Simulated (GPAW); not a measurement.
**ZnO (zincite): plasmons and their dispersion**

Wanted: the plasmon energy of ZnO (zincite) and how it moves with q.

Program: GPAW 26.7.0. Level of theory: DFT, PBE, plane-wave PAW (GPAW data sets), scalar-relativistic, RPA, finite momentum transfer. Results are calculated unless marked as measured.

Most raw output is cut from this account.

### 1. The structure

The structure is hexagonal, space group P6_3mc (No. 186). Conventional cell: a = 3.249 Å, b = 3.249 Å, c = 5.206 Å, α = 90.00°, β = 90.00°, γ = 120.00°. Nearest to Zn lie 4 O at 1.97 to 1.98 Å. Nearest to O lie 4 Zn at 1.97 to 1.98 Å. Farther neighbours and most contacts between anions are not listed.

Structure file:

```cif
data_structure
_symmetry_space_group_name_H-M 'P 1'
_symmetry_Int_Tables_number 1
_cell_length_a 3.2493
_cell_length_b 3.2493
_cell_length_c 5.2057
_cell_angle_alpha 90.000
_cell_angle_beta 90.000
_cell_angle_gamma 120.000
_cell_volume 47.60
loop_
_atom_site_label
_atom_site_type_symbol
_atom_site_fract_x
_atom_site_fract_y
_atom_site_fract_z
_atom_site_occupancy
Zn1 Zn 0.66667 0.33333 0.00000 1
Zn2 Zn 0.33333 0.66667 0.50000 1
O3 O 0.33333 0.66667 0.87901 1
O4 O 0.66667 0.33333 0.37901 1
```

### 2. Ground state

The self-consistent density comes first; it also tells whether there is a gap, which decides the occupations and the need for a Drude term.

This step: DFT, PBE, plane-wave PAW (GPAW data sets), scalar-relativistic, ground state (GPAW 26.7.0).

File gs.py:

```python
from ase import Atoms
from ase.dft.bandgap import bandgap
from gpaw import GPAW, PW, FermiDirac

atoms = Atoms(['Zn', 'Zn', 'O', 'O'],
              cell=[[3.249307999988, 0.000000000000, 0.000000000000],
                    [-1.624653999994, 2.813983272710, 0.000000000000],
                    [0.000000000000, 0.000000000000, 5.205709000000]],
              scaled_positions=[[0.666666666667, 0.333333333333, 0.000000000000],
                                [0.333333333333, 0.666666666667, 0.500000000000],
                                [0.333333333333, 0.666666666667, 0.879010000000],
                                [0.666666666667, 0.333333333333, 0.379010000000]],
              pbc=[True, True, True])
atoms.calc = GPAW(mode=PW(400), xc='PBE', kpts={'size': (8, 8, 5), 'gamma': True},
                  occupations=FermiDirac(0.05), maxiter=150, txt='gs.txt')
print('energy (eV)', atoms.get_potential_energy())
print('Fermi level (eV)', atoms.calc.get_fermi_level())
print('valence electrons', atoms.calc.get_number_of_electrons())
print('gap (eV)', bandgap(atoms.calc, output=None)[0])
print('direct gap (eV)', bandgap(atoms.calc, direct=True, output=None)[0])
atoms.calc.write('gs.gpw')
```

Run with:

```console
OMP_NUM_THREADS=1 python gs.py
```

Run time: 11 s. Hardware: 1 thread of Intel Xeon Platinum 8488C (Sapphire Rapids), shared host; peak memory 0.15 GiB.

Numbers from this step:

```
energy                 : -14.72 eV
Fermi energy           : 4.339 eV
gap on the k-mesh      : 0.6380 eV
direct gap on the mesh : 0.6380 eV
electrons              : 36
```

There is a gap, 0.64 eV on this mesh (points off the mesh can give less).

### 3. Bands for the response

The response needs many more empty bands than the density does.

This step: DFT, PBE, plane-wave PAW (GPAW data sets), scalar-relativistic, bands at fixed density (GPAW 26.7.0).

File nscf.py:

```python
from ase.dft.bandgap import bandgap
from gpaw import GPAW, FermiDirac

calc = GPAW('gs.gpw').fixed_density(kpts={'size': (12, 12, 6), 'gamma': True}, nbands=49, convergence={'bands': 43},
                                    occupations=FermiDirac(0.001), txt='nscf.txt')
print('gap (eV)', bandgap(calc, output=None)[0])
print('direct gap (eV)', bandgap(calc, direct=True, output=None)[0])
print('top band over the Fermi level (eV)', min(calc.get_eigenvalues(kpt=k)[42] for k in range(len(calc.get_ibz_k_points()))) - calc.get_fermi_level())
calc.write('full.gpw', mode='all')
```

Run with:

```console
OMP_NUM_THREADS=1 python nscf.py
```

Wall time 73 s (1 thread); peak memory 0.23 GiB.

### 4. Loss at finite momentum

The inverse dielectric function at finite momentum is what electrons and inelastic X-rays measure.

This step: DFT, PBE, plane-wave PAW (GPAW data sets), scalar-relativistic, RPA, finite momentum transfer (GPAW 26.7.0).

File eels.py:

```python
import numpy as np
from gpaw.response.df import DielectricFunction

df = DielectricFunction('full.gpw', frequencies={'type': 'nonlinear', 'domega0': 0.03, 'omega2': 8},
                        ecut=30,
                        eta=0.15,
                        nbands=43,
                        txt='df.txt')
for i, q_c in enumerate([[0.0000000000, 0.0000000000, 0.1666666667], [0.0000000000, 0.0000000000, 0.3333333333], [0.0000000000, 0.0000000000, 0.5000000000]]):
    df.get_eels_spectrum(xc='RPA', q_c=np.array(q_c), filename=f'eels_{i}.csv')
```

Run with:

```console
OMP_NUM_THREADS=1 python eels.py
```

Run time: 16 s. Hardware: 1 thread; peak memory 0.23 GiB.

Read-outs, printed or worked out from the files:

* centre of weight of the strongest loss peak in the window: 20.30 eV

The momentum lies along (0.00, 0.00, 1.00); sum at mesh points, not converged in k. The loss function −Im 1/ε(q,E) by energy loss; read off at these points:

| energy loss (eV) | q = 0.20 Å⁻¹ | q = 0.40 Å⁻¹ | q = 0.60 Å⁻¹ |
| --- | --- | --- | --- |
| 0.0 | 0 | 0 | 0 |
| 1.0 | 0.0117 | 0.00406 | 0.00202 |
| 2.0 | 0.0651 | 0.0406 | 0.0180 |
| 3.0 | 0.0661 | 0.0736 | 0.0450 |
| 4.0 | 0.0945 | 0.0956 | 0.0808 |
| 5.0 | 0.119 | 0.101 | 0.0960 |
| 6.0 | 0.144 | 0.104 | 0.108 |
| 7.0 | 0.196 | 0.147 | 0.123 |
| 8.0 | 0.174 | 0.159 | 0.131 |
| 9.0 | 0.176 | 0.160 | 0.138 |
| 10.0 | 0.185 | 0.248 | 0.251 |
| 11.0 | 0.214 | 0.224 | 0.222 |
| 12.0 | 0.212 | 0.240 | 0.258 |
| 13.0 | 0.268 | 0.303 | 0.312 |
| 14.0 | 0.277 | 0.261 | 0.287 |
| 15.0 | 0.484 | 0.483 | 0.449 |
| 16.0 | 0.706 | 0.724 | 0.659 |
| 17.0 | 0.793 | 0.699 | 0.695 |
| 18.0 | 1.03 | 0.976 | 0.877 |
| 19.0 | 1.42 | 1.30 | 1.15 |
| 19.8 | 1.74 | 1.53 | 1.32 |
| 20.0 | 1.70 | 1.60 | 1.29 |
| 20.3 | 1.68 | 1.57 | 1.39 |
| 21.0 | 1.38 | 1.22 | 1.11 |
| 22.0 | 1.19 | 1.11 | 0.909 |
| 23.0 | 0.900 | 0.945 | 0.880 |
| 24.0 | 0.732 | 0.781 | 0.815 |
| 25.0 | 0.648 | 0.769 | 0.864 |
| 26.0 | 0.741 | 0.792 | 0.826 |
| 27.0 | 0.616 | 0.629 | 0.629 |
| 28.0 | 0.635 | 0.645 | 0.609 |
| 29.0 | 0.554 | 0.583 | 0.616 |

The loss function −Im 1/ε(q,E) (q = 0.20 Å⁻¹) has its highest peak at 19.8 eV.

### 5. Results

```yaml
centre_of_weight_of_the_strongest_loss_peak_in_the_window: 20.3 eV
```

At q = 0.20 Å⁻¹ the loss function has distinct maxima near 15.6 eV, 18.0 eV, 19.8 eV and 22.2 eV. Loss at finite momentum: the centre of weight of the main loss peak, taken over the points above half height, moves from 20.3 eV at q = 0.20 Å⁻¹ to 21.1 eV at 0.60 Å⁻¹. Heights and fine structure depend on the k-mesh and the broadening typed. The window ends at 30 eV, and stronger loss can lie above it. Excitons are missing, and the PBE gap shifts the onset of loss. Besides steps told in other documents, this task had 1 run with a known fault of program or setting; those not told in a step above aren't shown.

[Machine, clock and banner lines and Python warnings are left out of the logs.]

[Logs are printed without paths, hosts, clocks, repeated set-up lines and the standing remarks that a program may print on its own settings, such as how far it seeks lower states.]

[Hosts, paths, dates, database ids (printed as entryN), source tags and the programs' standing remarks are cut or masked in the printed files.]
